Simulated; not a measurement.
# MgH2 (Pbcn): H_i (6-fold void), q = −1, part 2 of 2

How does the lattice of MgH2 (Pbcn) respond to H_i (6-fold void) at charge −1, and which states lie at the filling edge? The model is a cell of 96 host atoms with 1 H put in.

Plane-wave PAW DFT, PBEsol; relaxation and single points of a defect supercell at fixed charge in a uniform background.

So far: The starting structure; Relaxing the atoms, PBEsol.

## Step 3: Single point on the relaxed structure

Level of this step: plane-wave PAW DFT, PBEsol; single point of a charged defect supercell on the structure relaxed with PBEsol.

Defect states can disperse in a cell of this size, so the energy is taken again at a 2×2×2 shifted mesh, on the relaxed structure. This run also reports how far each state near the gap is spread.

The sampling is now a 2×2×2 shifted mesh.

qm1.point/input.yaml reads:

```yaml
crystal:
  checkpoint: "../qm1.relax.run"
  host: checkpoint
total_charge: -1
basis:
  ecutwfc: 420
  xc_grid: 2
hamiltonian:
  xc: pbesol
kpoints:
  mp_grid: { grid: [2, 2, 2], shift: [0.5, 0.5, 0.5] }
scf:
  occupations: { method: fermi_dirac, width: 0.01 }
  max_iter: 60
output:
  forces: true
  eigenvalues: true
  charged_corrections:
    epsilon: [4.23, 4.33, 4.34]
    static_epsilon: [11.82, 11.4, 11.83]
    defect_position: [0.255245, 0.312517, 0.117959]
  eigenstates: { localisation: true }
  populations: true
  band_densities: [{ bands: [v1, v1] }, { bands: [c1, c1] }]
  write_density: true
  write_potential: true
  volumetric_format: npy
checkpoint:
  read: "../qm1.relax.run"
  write: "../qm1.point.run"
  compress: false
  write_wavefunctions: false
  write_every: 100000
```

Started as:

```
$ dft run input.yaml --threads 4 --pin off --max-ram 7536MiB --backend cpu --events-out ev --progress --plain --runs-dir out
```

Numbers of over 12 decimals in the logs are rounded to 6 here.

The program printed:

```text
[...]
crystal.checkpoint: the structure is that of <dir>, a `relax` run, at its step 8: its result, under pbesol at a charge of -1 e; 97 atoms read, 0 with a starting moment; crystal.structure_sha256 for this input is
[...]
Crystal: 97 atoms, lattice volume = 945.341 Å³
Basis set: ecut = 420 eV, 18469 PW (Γ), exchange–correlation on 120×150×144 points (8 copies of the dense FFT grid, shifted against one another)
Bands: 290, of which v1, the nominal top of the filled ones, is band 193 counted from 1 (192 counted from 0)
Symmetry: 1 space group operations
[...]
k-points: 4 of 8 (time reversal used)
[...]
iter 1 solved again at ethr=4.60e-8 eV; its pass at ethr=3.10e-3 eV (dr2=1.77e-4 eV) is discarded
[...]
SCF iter   4: F=-62214.674900 eV  HF=-62214.674900 eV  |F-HF|=4.31e-9  |Δ(HF+E_count)|=   2.47e-7  Δρ=1.27e-6  dr2=1.44e-8  ethr=2.59e-11  ⟨swp⟩=15.8  Hψ=7730  notcnv=0
SCF 1 converged in 4 iterations: F = -62214.674900 eV  dr2 = 1.44e-8
[...]
SCF converged after 4 iterations
Free energy (F): -62214.674900 eV
[...]
Internal energy: -62214.674900 eV  (E = F + TS)
E sigma→0 (E₀):  -62214.674900 eV
Fermi energy:    4.665679 eV
[...]
--- Forces (eV/Å), atoms counted from 1 ---
  atom   1  Mg    -0.00279493    -0.00698945    -0.00475937
  atom   2  Mg    -0.00160770    -0.00104452     0.00239592
  atom   3  Mg     0.00099731     0.00511124     0.00028952
  [... 1 atom left out ...]
  atom   5  H     -0.00041320    -0.00182629    -0.00179060
  atom   6  H      0.00019384     0.00211955    -0.00005519
  [... 3 atoms left out ...]
  atom  10  H      0.00416632     0.00460813     0.00166727
  atom  11  H     -0.00184247     0.00366222     0.00139973
  [... 1 atom left out ...]
  atom  13  Mg     0.00200482    -0.00261013    -0.00529353
  [... 5 atoms left out ...]
  atom  19  H     -0.00782202     0.00465899    -0.00391886
  [... 30 atoms left out ...]
  atom  50  Mg     0.00278722    -0.00218812     0.00232829
  [... 46 atoms left out ...]
  atom  97  H      0.00451870    -0.00440059     0.01435669
  max |Σ_I F_I| component: 1.26e-5 eV/Å
[...]
F Makov-Payne    = n/a  (the rows are of the electrons' constant alone; dft place-levels tells what screens the charge)
[...]
--- Band table (eV) ---
[...]
[... further k-points left out ...]
--- Löwdin populations: 97 sites ---
  site symbol       q [e]
     0     Mg      8.5775
     1     Mg      8.5718
     2     Mg      8.5766
  [... 1 atom left out ...]
     4      H      1.6626
     5      H      1.6671
  [... 3 atoms left out ...]
     9      H      1.6632
    10      H      1.6620
  [... 1 atom left out ...]
    12     Mg      8.5681
  [... 5 atoms left out ...]
    18      H      1.6712
  [... 30 atoms left out ...]
    49     Mg      8.5707
  [... 46 atoms left out ...]
    96      H      1.6907
  spilling = 0.007775 (of n_electrons = 386.000000)
--- Band densities, each state counted as filled ---
  window                                       electrons  max residual (eV)  cut levels
  bands: [v1, v1]                               2.000000             3.4e-9           0
  bands: [c1, c1]                               2.000000             2.3e-4           0
```

Run time: 89 s. Hardware: 4 threads of Arm Neoverse V1, shared host; peak memory 4.7 GiB.

Under PBEsol at a 2×2×2 shifted mesh the largest force component on this structure is 0.01 eV/Å.

From eigenstates.tsv, first k-point; energies on the run's zero. The participation number counts the atoms that a state is spread over, of 97; bands count from 0.

```
spin  band  energy (eV)  occupation  participation  largest share on  share
both   187        1.972        2.00           41.1               H48   0.07
both   188        2.023        2.00           48.6               H59   0.06
both   189        2.064        2.00           49.8                H6   0.05
both   190        2.126        2.00           46.4               H19   0.06
both   191        2.180        2.00           35.3                H5   0.09
both   192        3.208        2.00            9.0               H97   0.25
both   193        6.120        0.00           93.5               H36   0.01
both   194        6.324        0.00           90.9               H11   0.02
both   195        6.492        0.00           89.8              Mg13   0.02
both   196        6.632        0.00           86.7               H44   0.02
both   197        6.682        0.00           85.0               H10   0.02
```

Under PBEsol at the first k-point of a 2×2×2 shifted mesh, the highest filled state is spread over 9 of 97 atoms, and the lowest empty one, 2.91 eV above it, is spread over 94 of 97 atoms.

Löwdin populations of the atoms near the centre, and their excess over far atoms of the same element, which can also hold differences between inequivalent host sites (the log counts sites from 0):

```
atom  distance from the centre (Å)  electrons  excess
 H97                          0.83      1.691   0.019
 H11                          1.89      1.662  -0.009
 H10                          1.90      1.663  -0.008
Mg50                          1.99      8.571  -0.007
 Mg2                          2.11      8.572  -0.006
 H19                          2.12      1.671   0.000
  H6                          2.20      1.667  -0.004
 Mg3                          2.47      8.577  -0.001
```

Smooth density of the highest filled band in the ac plane at fractional y = 0.313, through the centre, with atoms of Mg and H within 0.45 Å of it.

Ten steps, logarithmic in the rise over the least value, from '_' (0.000 Å⁻³) to '@' (0.067 Å⁻³), each cell a mean:
```
__....____......++%%@@##++--..______..::==**##++..
____..______..--**@@@@%%**--..____....--==++++==..
____________::==**##%%##++--..__..::::::------::..
....::::..__..--==++++++--....::----::............
..--++++--..__..--------::__::====--::..__________
::--++++--..____..::::..____::====--..____________
..------::..______....______..::::::..____________
__..::::..____________________....________________
__________________________________________________
________________........__________________________
______________..::----::..________________....____
__........____..--++++==::____________....::::..__
__..::::::____..==****==::..__________..::====::__
::--------::____::====::..__________....::----::__
--==++++++--..______..______....::......::::......
==**####**==::______________::------::......____::
==**%%%%**--..____..::..____--++++--::....______::
--++****--......____::::..__--++++--::..________::
::--::::--==++++--..__....__::----::..__..........
::::..==**##%%##**==..____..::::::..____..........
::::--++##@@@@@@##**--..::::::::::..____....::....
....::++##@@@@@@##++::::::..::::::..____..::::::..
____..--**##%%##**--..::::....::....__..::----::__
....__..--++++==::--++++==::......__..::--++++--..
```
Columns run along a (9.0 Å), rows up along c (9.8 Å). Atoms in or near the plane, at fractional coordinates: Mg at (0.02, 0.12), H at (0.11, 0.30), H at (0.39, 0.46), Mg at (0.00, 0.62), H at (0.11, 0.79), H at (0.39, 0.94), Mg at (0.47, 0.12), H at (0.61, 0.28), H at (0.88, 0.46), Mg at (0.50, 0.63), H at (0.62, 0.79), H at (0.89, 0.97).

Smooth density of the lowest empty band in the ac plane at fractional y = 0.313, through the centre, with atoms of Mg and H within 0.45 Å of it.

Ten steps, logarithmic in the rise over the least value, from '0' (0.23 × 1e-3 Å⁻³) to '9' (6.46 × 1e-3 Å⁻³), each cell a mean:
```
8899998764678889887755667
8899999864678899998876666
7899998865567889999888777
6678887766556678888888876
5456665555443335555677776
6676542101234567643234566
7888764223455788875312456
6899876567756789987666766
8789877778878789887788887
7678766788876677777789997
6565545678887665445689997
5421013467776654202467887
3334444556545666654445653
5566667777655677777767665
7666778899877777888889887
8765678999987667778899998
8764578899987666567899998
8766677888887776556778888
7777766667777777654445667
6678765345556787654201455
7777652256567677654345666
6566533567765555322456787
7777656677777664212457788
8888887766777877665556777
```
Columns run along a (9.0 Å), rows up along c (9.8 Å). Atoms in or near the plane, at fractional coordinates: Mg at (0.02, 0.12), H at (0.11, 0.30), H at (0.39, 0.46), Mg at (0.00, 0.62), H at (0.11, 0.79), H at (0.39, 0.94), Mg at (0.47, 0.12), H at (0.61, 0.28), H at (0.88, 0.46), Mg at (0.50, 0.63), H at (0.62, 0.79), H at (0.89, 0.97).

Electrostatic potential energy in the ac plane at fractional y = 0.313, through the centre, with atoms of Mg and H within 0.45 Å of it. With pseudopotentials it is smooth inside the atoms' cores, unlike the true potential.

Values in eV, 13 rows by 16 columns, each cell a mean:
```
  6   6   5   4   4   1 -23   1   6   6   6   4   4  -3 -20   4
  6   5   4   2   2   4   3   6   7   6   4   2   1   4   6   6
  5 -12 -13   5   5   6   7   6   6  -6 -14   4   5   6   6   6
 -4   0   4   7   7   7   4  -3  -5   0   3   7   7   7   4  -1
-37 -11   4   7   8   6  -3 -32 -37 -11   4   7   8   6  -2 -30
-22  -4   5   7   8   6   1 -14 -19  -3   5   7   8   6   1 -16
  4   5   7   6   6   0 -16   2   4   5   6   6   6  -1 -14   3
  7   7   6   3   2   2  -3   5   6   6   5   3   2   1  -4   6
  6  -6  -6   3   2   4   6   6   6   0  -1   2   2   4   6   7
  4  -5  -3   6   6   6   5   4   4  -9  -8   6   6   6   6   5
-20  -8   4   7   7   5  -4 -20 -13   2   6   8   8   7   4  -6
-36 -19   2   7   7   4 -10 -35 -26  -1   6   8   8   7   3 -16
 -3   0   5   7   7   6   2  -3   0   5   7   7   7   5   1   1
```
Columns run along a (9.0 Å; values clipped at the 3rd and 97th percentile), rows up along c (9.8 Å). Atoms in or near the plane, at fractional coordinates: Mg at (0.02, 0.12), H at (0.11, 0.30), H at (0.39, 0.46), Mg at (0.00, 0.62), H at (0.11, 0.79), H at (0.39, 0.94), Mg at (0.47, 0.12), H at (0.61, 0.28), H at (0.88, 0.46), Mg at (0.50, 0.63), H at (0.62, 0.79), H at (0.89, 0.97).

From the caveats of place-levels on the PBEsol run of this state at a 2×2×2 shifted mesh, each cut to its opening words:

- charge −1: it parts from the run at its places by a charge that spreads by about 1.8 Å along one vector (1.6 Å or more is wide), by its potential at epsilon [4.23, 4.33, [...]

## Step 4: Summary of results

```yaml
charge: −1
total_moment: none, the run has no spin polarisation
energy_gained_in_the_first_finished_relaxation_of_this_state_as_set_up: 1.94 eV, from the start as set up
largest_displacement_from_the_places_given_at_the_start: 0.83 Å
neighbours_of_h97: Mg 2.04, Mg 2.08, Mg 2.08, H 2.18, H 2.22, Mg 2.26, H 2.30 Å
highest_filled_state_at_the_first_k_point: spread over 9 of 97 atoms
lowest_empty_state_at_the_first_k_point: 2.91 eV above it, spread over 94 of 97 atoms
```

At charge −1 the cell relaxes by 1.94 eV from its start (a figure that depends in part on that start) in its first finished relaxation; after the last one (PBEsol) atoms stand up to 0.83 Å from the places given at the start; at the first k-point the highest filled state is spread over 9 of 97 atoms and the lowest empty one lies 2.91 eV above it. place-levels (PBEsol) holds charge −1 at 0 μB, and puts (0/−1) at 1.38 eV (no change of the lowest state) above the valence top, with a gap of 3.40 eV. The energy fell by 1.944 eV from the randomly displaced start; against the sites as typed, H97 ends farthest off, by 0.83 Å, once the mean shift is taken out. H97 ends 0.83 Å from where it was put, so the defect's name tells the start alone. Against a neutral run at the same places, place-levels reads the difference in charge as wide (1.78 Å where it is widest against the cell, wide from 1.55 Å); the carrier so read can be that of either run. Keep in mind: the images are only 9.0 Å apart; PBEsol makes the gap too small and tends to spread out bound carriers.

[Logs are printed without paths, hosts, clocks, repeated set-up lines and the standing remarks that a program may print on its own settings, such as how far it seeks lower states.]

[Hosts, paths, dates, database ids (printed as entryN), source tags and the programs' standing remarks are cut or masked in the printed files.]

[A defect's name tells the site on which it was built; relaxed atoms can leave that site.]

[For some hosts the program warned that the k-mesh of the response run may be too coarse for force constants and the static dielectric constant; such warnings are not shown here.]
